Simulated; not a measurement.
# Collinear magnetic orders of GdMgNi4

A self-consistent run ends on one state, which hangs on the start. Several orders of GdMgNi4 are therefore started and their energies compared.

Method: PBEsol with U = 6 eV on Gd f; plane-wave spin-polarised DFT, collinear, default PAW files, self-consistent single point.

This is a report of a sequence of runs, with most program output left out.

## 1. The starting structure

The structure is cubic, space group F-43m (No. 216). Conventional cell: a = 6.963 Å, b = 6.963 Å, c = 6.963 Å, α = 90.00°, β = 90.00°, γ = 90.00°. Nearest to Gd lie 12 Ni at 2.89 Å and 4 Mg at 3.02 Å. Nearest to Mg lie 12 Ni at 2.88 Å and 4 Gd at 3.02 Å. Ni has 6 Ni at 2.43 to 2.49 Å and 3 Mg at 2.88 Å and 3 Gd at 2.89 Å nearest. Farther neighbours are not listed.

## 2. Start 1: ferro +++++

The density is converged from the given moments; the state reached depends on that start.

All moments start parallel, the simplest order.

File input.yaml:

```yaml
crystal:
  lattice:
    - [0.0, 3.4814687601, 3.4814687601]
    - [3.4814687601, 0.0, 3.4814687601]
    - [3.4814687601, 3.4814687601, 0.0]
  atoms:
    - { symbol: Gd, position: [0.0, 0.0, 0.0], spin: 7.0 }
    - { symbol: Mg, position: [0.75, 0.75, 0.75] }
    - { symbol: Ni, position: [0.37639294, 0.37639294, 0.37639294], spin: 1.0 }
    - { symbol: Ni, position: [0.87082117, 0.37639294, 0.37639294], spin: 1.0 }
    - { symbol: Ni, position: [0.37639294, 0.37639294, 0.87082117], spin: 1.0 }
    - { symbol: Ni, position: [0.37639294, 0.87082117, 0.37639294], spin: 1.0 }
magnetization:
  spin_polarized: true
kpoints:
  mp_grid: { grid: [8, 8, 8] }
hamiltonian:
  xc: pbesol
  hubbard: { sites: [{ species: Gd, l: f, u_eff: 6.0 }] }
scf:
  occupations: { method: fermi_dirac, width: 0.15 }
  lower_state_search: "off"
checkpoint:
  write: ground.run
  compress: false
  write_wavefunctions: false
  write_every: 100000
```

Run with:

```console
$ dft run input.yaml --threads 4 --pin off --max-ram 8192MiB --backend cpu --events-out ev --progress --plain --runs-dir out
```

The job ended after 21 s (4 threads of Arm Neoverse V2, shared host; peak memory 0.62 GiB).

Site moment by atom:

| atom | site moment (μB) |
| --- | --- |
| Gd1 | 7.05 |
| Mg2 | 0.01 |
| Ni3 | -0.08 |
| Ni4 | -0.08 |
| Ni5 | -0.08 |
| Ni6 | -0.08 |

The run ends ferromagnetic, with moments up to 7.05 μB; some typed moments fell under 0.15 μB.

## 3. Run 2 (antiferro q=(0,1/2,1/2) +−+−−+−+−+)

Wavevectors q are in fractions of the reciprocal vectors of the first cell as typed.

Opposed moments come next; the k mesh has the same density, so that energies compare.

The cell is doubled to 12 atoms to hold this order.

input.yaml, the sections that differ from step 2:

```yaml
crystal:
  lattice:
    - [0.0, 3.4814687601, 3.4814687601]
    - [6.9629375202, 0.0, 6.9629375202]
    - [6.9629375202, 3.4814687601, 3.4814687601]
  atoms:
    - { symbol: Gd, position: [0.0, 0.0, 0.0], spin: 7.0 }
    - { symbol: Gd, position: [0.0, 0.5, 0.0], spin: -7.0 }
    - { symbol: Mg, position: [0.75, 0.0, 0.75] }
    - { symbol: Mg, position: [0.75, 0.5, 0.75] }
    - { symbol: Ni, position: [0.37639294, 0.0, 0.37639294], spin: 1.0 }
    - { symbol: Ni, position: [0.37639294, 0.5, 0.37639294], spin: -1.0 }
    - { symbol: Ni, position: [0.87082117, 0.0, 0.37639294], spin: -1.0 }
    - { symbol: Ni, position: [0.87082117, 0.5, 0.37639294], spin: 1.0 }
    - { symbol: Ni, position: [0.37639294, 0.752785885, 0.87082117], spin: -1.0 }
    - { symbol: Ni, position: [0.37639294, 0.252785885, 0.87082117], spin: 1.0 }
    - { symbol: Ni, position: [0.37639294, 0.247214115, 0.37639294], spin: -1.0 }
    - { symbol: Ni, position: [0.37639294, 0.747214115, 0.37639294], spin: 1.0 }
kpoints:
  mp_grid: { grid: [8, 4, 8] }
# magnetization, hamiltonian, scf, checkpoint: as in step 2
```

Run time: 2.8 min. Hardware: 4 threads; peak memory 2.8 GiB.

Site moment by atom:

| atom | site moment (μB) |
| --- | --- |
| Gd1 | 7.04 |
| Gd2 | -7.04 |
| Mg3 | 0.00 |
| Mg4 | 0.00 |
| Ni5 | 0.01 |
| Ni6 | -0.01 |
| Ni7 | 0.01 |
| Ni8 | -0.01 |
| Ni9 | 0.01 |
| Ni10 | -0.01 |
| Ni11 | 0.01 |
| Ni12 | -0.01 |

The run ends antiferromagnetic, with moments up to 7.04 μB; some typed moments fell under 0.15 μB, 0.435 meV an atom above the first run in free energy.

## 4. Start 3: antiferro q=(1/2,1/2,1/2) +−+−−+−+−+

A self-consistent run from these starting moments shows which magnetic state they lead to.

This order needs a doubled cell of 12 atoms.

This run holds the same structure in another cell (a 4.924 → 9.847 Å, b 9.847 → 8.528 Å, α 30.0 → 33.6°, β 54.7 → 30.0°, γ 60.0 → 30.0°).

input.yaml, the sections that differ from step 3:

```yaml
crystal:
  lattice:
    - [0.0, 6.9629375202, 6.9629375202]
    - [3.4814687601, 3.4814687601, 6.9629375202]
    - [3.4814687601, 6.9629375202, 3.4814687601]
  atoms:
    - { symbol: Gd, position: [0.0, 0.0, 0.0], spin: 7.0 }
    - { symbol: Gd, position: [0.5, 0.0, 0.0], spin: -7.0 }
    - { symbol: Mg, position: [0.625, 0.75, 0.75] }
    - { symbol: Mg, position: [0.125, 0.75, 0.75] }
    - { symbol: Ni, position: [0.81180353, 0.37639294, 0.37639294], spin: 1.0 }
    - { symbol: Ni, position: [0.31180353, 0.37639294, 0.37639294], spin: -1.0 }
    - { symbol: Ni, position: [0.059017645, 0.37639294, 0.37639294], spin: -1.0 }
    - { symbol: Ni, position: [0.559017645, 0.37639294, 0.37639294], spin: 1.0 }
    - { symbol: Ni, position: [0.564589415, 0.37639294, 0.87082117], spin: -1.0 }
    - { symbol: Ni, position: [0.064589415, 0.37639294, 0.87082117], spin: 1.0 }
    - { symbol: Ni, position: [0.564589415, 0.87082117, 0.37639294], spin: -1.0 }
    - { symbol: Ni, position: [0.064589415, 0.87082117, 0.37639294], spin: 1.0 }
kpoints:
  mp_grid: { grid: [4, 8, 8] }
# magnetization, hamiltonian, scf, checkpoint: as in step 3
```

The job ended after 60 s (4 threads; peak memory 1.6 GiB).

Site moment by atom:

| atom | site moment (μB) |
| --- | --- |
| Gd1 | 7.05 |
| Gd2 | -7.05 |
| Mg3 | 0.00 |
| Mg4 | 0.00 |
| Ni5 | 0.04 |
| Ni6 | -0.04 |
| Ni7 | -0.02 |
| Ni8 | 0.02 |
| Ni9 | -0.02 |
| Ni10 | 0.02 |
| Ni11 | -0.02 |
| Ni12 | 0.02 |

The run ends antiferromagnetic, with moments up to 7.05 μB; some typed moments fell under 0.15 μB, 0.111 meV an atom above the first run in free energy.

## 5. Start 4: antiferro q=(0,0,1/2) +−+−−++−−+

The cell is doubled to 12 atoms to hold this order.

This run holds the same structure in another cell (a 9.847 → 4.924 Å, b 8.528 → 4.924 Å, c 8.528 → 9.847 Å, α 33.6 → 60.0°, β 30.0 → 60.0°, γ 30.0 → 60.0°).

input.yaml, the sections that differ from step 4:

```yaml
crystal:
  lattice:
    - [0.0, 3.4814687601, 3.4814687601]
    - [3.4814687601, 0.0, 3.4814687601]
    - [6.9629375202, 6.9629375202, 0.0]
  atoms:
    - { symbol: Gd, position: [0.0, 0.0, 0.0], spin: 7.0 }
    - { symbol: Gd, position: [0.0, 0.0, 0.5], spin: -7.0 }
    - { symbol: Mg, position: [0.75, 0.75, 0.375] }
    - { symbol: Mg, position: [0.75, 0.75, 0.875] }
    - { symbol: Ni, position: [0.37639294, 0.37639294, 0.18819647], spin: 1.0 }
    - { symbol: Ni, position: [0.37639294, 0.37639294, 0.68819647], spin: -1.0 }
    - { symbol: Ni, position: [0.87082117, 0.37639294, 0.18819647], spin: -1.0 }
    - { symbol: Ni, position: [0.87082117, 0.37639294, 0.68819647], spin: 1.0 }
    - { symbol: Ni, position: [0.37639294, 0.37639294, 0.435410585], spin: 1.0 }
    - { symbol: Ni, position: [0.37639294, 0.37639294, 0.935410585], spin: -1.0 }
    - { symbol: Ni, position: [0.37639294, 0.87082117, 0.18819647], spin: -1.0 }
    - { symbol: Ni, position: [0.37639294, 0.87082117, 0.68819647], spin: 1.0 }
kpoints:
  mp_grid: { grid: [8, 8, 4] }
# magnetization, hamiltonian, scf, checkpoint: as in step 4
```

Run time: 2.6 min. Hardware: 4 threads; peak memory 2.7 GiB.

The run ends antiferromagnetic, with moments up to 7.05 μB; some typed moments fell under 0.15 μB, 0.110 meV an atom above the first run in free energy.

## 6. Start 5: antiferro q=(0,1/2,1/2) +−+−+−−+−+

This order needs a doubled cell of 12 atoms.

input.yaml, the sections that differ from step 5:

```yaml
crystal:
  lattice:
    - [0.0, 3.4814687601, 3.4814687601]
    - [6.9629375202, 0.0, 6.9629375202]
    - [6.9629375202, 3.4814687601, 3.4814687601]
  atoms:
    - { symbol: Gd, position: [0.0, 0.0, 0.0], spin: 7.0 }
    - { symbol: Gd, position: [0.0, 0.5, 0.0], spin: -7.0 }
    - { symbol: Mg, position: [0.75, 0.0, 0.75] }
    - { symbol: Mg, position: [0.75, 0.5, 0.75] }
    - { symbol: Ni, position: [0.37639294, 0.0, 0.37639294], spin: 1.0 }
    - { symbol: Ni, position: [0.37639294, 0.5, 0.37639294], spin: -1.0 }
    - { symbol: Ni, position: [0.87082117, 0.0, 0.37639294], spin: 1.0 }
    - { symbol: Ni, position: [0.87082117, 0.5, 0.37639294], spin: -1.0 }
    - { symbol: Ni, position: [0.37639294, 0.752785885, 0.87082117], spin: -1.0 }
    - { symbol: Ni, position: [0.37639294, 0.252785885, 0.87082117], spin: 1.0 }
    - { symbol: Ni, position: [0.37639294, 0.247214115, 0.37639294], spin: -1.0 }
    - { symbol: Ni, position: [0.37639294, 0.747214115, 0.37639294], spin: 1.0 }
kpoints:
  mp_grid: { grid: [8, 4, 8] }
# magnetization, hamiltonian, scf, checkpoint: as in step 5
```

The job ended after 1.9 min (4 threads; peak memory 2.3 GiB; 7.4 min of CPU time).

The run ends antiferromagnetic, with moments up to 7.04 μB; some typed moments fell under 0.15 μB, 0.435 meV an atom above the first run in free energy.

## 7. Order 6, typed as antiferro q=(0,0,1/2) +−+−+−+−+−

The cell is doubled to 12 atoms to hold this order.

input.yaml, the sections that differ from step 6:

```yaml
crystal:
  lattice:
    - [0.0, 3.4814687601, 3.4814687601]
    - [3.4814687601, 0.0, 3.4814687601]
    - [6.9629375202, 6.9629375202, 0.0]
  atoms:
    - { symbol: Gd, position: [0.0, 0.0, 0.0], spin: 7.0 }
    - { symbol: Gd, position: [0.0, 0.0, 0.5], spin: -7.0 }
    - { symbol: Mg, position: [0.75, 0.75, 0.375] }
    - { symbol: Mg, position: [0.75, 0.75, 0.875] }
    - { symbol: Ni, position: [0.37639294, 0.37639294, 0.18819647], spin: 1.0 }
    - { symbol: Ni, position: [0.37639294, 0.37639294, 0.68819647], spin: -1.0 }
    - { symbol: Ni, position: [0.87082117, 0.37639294, 0.18819647], spin: 1.0 }
    - { symbol: Ni, position: [0.87082117, 0.37639294, 0.68819647], spin: -1.0 }
    - { symbol: Ni, position: [0.37639294, 0.37639294, 0.435410585], spin: 1.0 }
    - { symbol: Ni, position: [0.37639294, 0.37639294, 0.935410585], spin: -1.0 }
    - { symbol: Ni, position: [0.37639294, 0.87082117, 0.18819647], spin: 1.0 }
    - { symbol: Ni, position: [0.37639294, 0.87082117, 0.68819647], spin: -1.0 }
kpoints:
  mp_grid: { grid: [8, 8, 4] }
# magnetization, hamiltonian, scf, checkpoint: as in step 6
```

The job ended after 58 s (4 threads; peak memory 1.6 GiB; 3.8 min of CPU time).

The run ends antiferromagnetic, with moments up to 7.05 μB; some typed moments fell under 0.15 μB, 0.110 meV an atom above the first run in free energy.

## 8. The states side by side

Lowest of the starts tried; no proof of the ground state; magnetic atoms are those with over 0.25 μB in the lowest state with moments; «order kept» is no where a typed moment turned over or fell under 0.15 μB. Ranking, by row:

| typed order | final state | order kept | energy over the lowest (meV an atom) | energy (meV a magnetic atom) | largest moment (μB) | net moment (μB a cell) | atoms |
| --- | --- | --- | --- | --- | --- | --- | --- |
| ferro +++++ | ferromagnetic | no | 0 | 0 | 7.055 | 6.915 | 6 |
| antiferro q=(0,0,1/2) +-+--++--+ | antiferromagnetic | no | 0.11 | 0.662 | 7.049 | 0 | 12 |
| antiferro q=(0,0,1/2) +-+-+-+-+- | antiferromagnetic | no | 0.11 | 0.662 | 7.049 | 0 | 12 |
| antiferro q=(1/2,1/2,1/2) +-+--+-+-+ | antiferromagnetic | no | 0.111 | 0.666 | 7.049 | 0 | 12 |
| antiferro q=(0,1/2,1/2) +-+-+--+-+ | antiferromagnetic | no | 0.435 | 2.608 | 7.045 | 0 | 12 |
| antiferro q=(0,1/2,1/2) +-+--+-+-+ | antiferromagnetic | no | 0.435 | 2.608 | 7.045 | 0 | 12 |

## 9. Results

```json
{
  "lowest state found": "ferromagnetic (typed ferro +++++)",
  "largest site moment in that state": "7.05 μB",
  "net moment a cell in that state": "6.92 μB",
  "next state": "antiferromagnetic, 0.662 meV a magnetic atom higher"
}
```

Of the runs that finished, the ferromagnetic state from the start «ferro +++++» lies lowest, with moments up to 7.05 μB, 0.66 meV a magnetic atom below the next, an antiferromagnetic state. The two lowest states lie so close that the mesh, the functional or spin–orbit coupling could swap them. These are free energies at a smearing of 0.15 eV; extrapolated to zero width the step to the next state is 1.17 meV a magnetic atom.

What this leaves open: Only free energies at a smearing of 0.15 eV are compared; with states at the Fermi level the differences shift at zero width. Only 3 distinct collinear end states were compared; further patterns, canted and longer-period orders are not in the ranking. The cell is a computed entry of a database, at its computed volume; whether it is the phase that this substance takes at low temperature was not checked, so the results belong to this structure alone. The program's own search for lower states was off in the run that this rests on. The 4f shell is half filled, so it carries no orbital moment to first order.

[Logs and program files are shortened in this print: banners, set-up blocks, solver, clock and traceback lines can be left out without a mark of their own.]

[Logs are printed without paths, hosts, clocks, repeated set-up lines and the standing remarks that a program may print on its own settings, such as how far it seeks lower states.]

[Hosts, paths, dates, database ids (printed as entryN), source tags and the programs' standing remarks are cut or masked in the printed files.]

[Where a cell is said to come from a database of computed structures, the database is the Materials Project.]
